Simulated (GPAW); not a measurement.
The S K edge of atom 5 in Ag3SI (Pm-3m), with 6 Ag at 2.44 Å (octahedral, site symmetry m-3m), was computed in 2 ways: full core hole (charged cell) and no core hole. Program and functional: GPAW, LDA, Gaussian full width 0.9 eV up to 4 eV, rising linearly to 3.5 eV at 25 eV; cells of 5 and 10 atoms (the run without a hole in the smaller).

Each run is counted from its own lowest empty level or Fermi level and scaled to a mean of 1 over its first 20 eV.

```csv
E (eV),run 1,run 2
-2.00,0.00,0.00
-1.25,0.00,0.00
-0.50,0.00,0.00
0.25,0.02,0.02
1.00,0.15,0.28
1.75,0.62,0.96
2.50,1.60,1.15
3.25,2.08,1.28
4.00,2.49,2.41
4.75,2.55,2.79
5.50,1.11,1.12
6.25,0.51,0.72
7.00,0.77,0.96
7.75,0.92,1.13
8.50,0.87,0.92
9.25,0.93,0.83
10.00,1.00,0.88
10.75,0.95,0.89
11.50,0.94,1.05
12.25,1.11,1.30
13.00,1.22,1.28
13.75,1.16,1.10
14.50,0.99,0.92
15.25,0.78,0.77
16.00,0.60,0.67
16.75,0.55,0.60
17.50,0.59,0.60
18.25,0.67,0.64
19.00,0.74,0.69
19.75,0.80,0.73
20.50,0.85,0.77
21.25,0.89,0.81
22.00,0.92,0.82
22.75,0.92,0.83
23.50,0.92,0.84
24.25,0.90,0.84
25.00,0.88,0.81
25.75,0.85,0.77
26.50,0.82,0.72
27.25,0.80,0.69
28.00,0.80,0.69
28.75,0.83,0.72
29.50,0.88,0.77
30.25,0.93,0.81
31.00,0.96,0.84
31.75,1.00,0.87
```

Which run is which?

Run 1: full core hole (charged cell) (area from −2 to 6 eV 8.0, main maxima 4.6 eV (2.58), 7.7 eV (0.93), 10.1 eV (1.00) and 13.1 eV (1.22)). Run 2: no core hole (area from −2 to 6 eV 7.6, main maxima 2.3 eV (1.22), 4.6 eV (2.89), 7.7 eV (1.13) and 12.5 eV (1.33)). With each curve scaled to its own mean, the area from −2 to 6 eV with the hole is 8.0 against 7.6, and the centre of weight from −1 to 20 eV moves by -0.1 eV (first and strongest maxima below 20 eV: 2.3 eV (1.22), 4.6 eV (2.89) and 12.5 eV (1.33) without the hole, 4.6 eV (2.58), 10.1 eV (1.00) and 13.1 eV (1.22) with it); the shape changes all the same, by 19 % r.m.s.

Measured cost of the runs behind these results (GPAW, LDA, Ag3SI, cutoff 430 eV), all on 4 MPI ranks of Arm Neoverse V2, shared host:

| run | atoms | k-mesh | spectrum's k-mesh | empty bands | core hole | wall time |
| --- | --- | --- | --- | --- | --- | --- |
| SCF | 5 | 5×5×5 | – | – | – | 6.6 s |
| core-level spectrum | 5 | 5×5×5 | 5×5×5 | 73 | – | 18 s |
| core-level spectrum | 10 | 4×4×4 | 5×5×5 | 142 | FCH | 1.8 min |

[Banner, clock and machine lines of the logs are left out without a mark of their own.]

[Logs are printed without paths, hosts, clocks, repeated set-up lines and the standing remarks that a program may print on its own settings, such as how far it seeks lower states.]

[Hosts, paths, dates, database ids (printed as entryN), source tags and the programs' standing remarks are cut or masked in the printed files.]

[Lists of maxima count a maximum above −3 eV only where it reaches 4 % of the highest in the window and stands out from its surroundings by 2 % of it (1.5 % where it reaches 55 %); shoulders and weaker maxima are passed over, and of the rest the first, up to two pre-edge ones and the few strongest are named.]
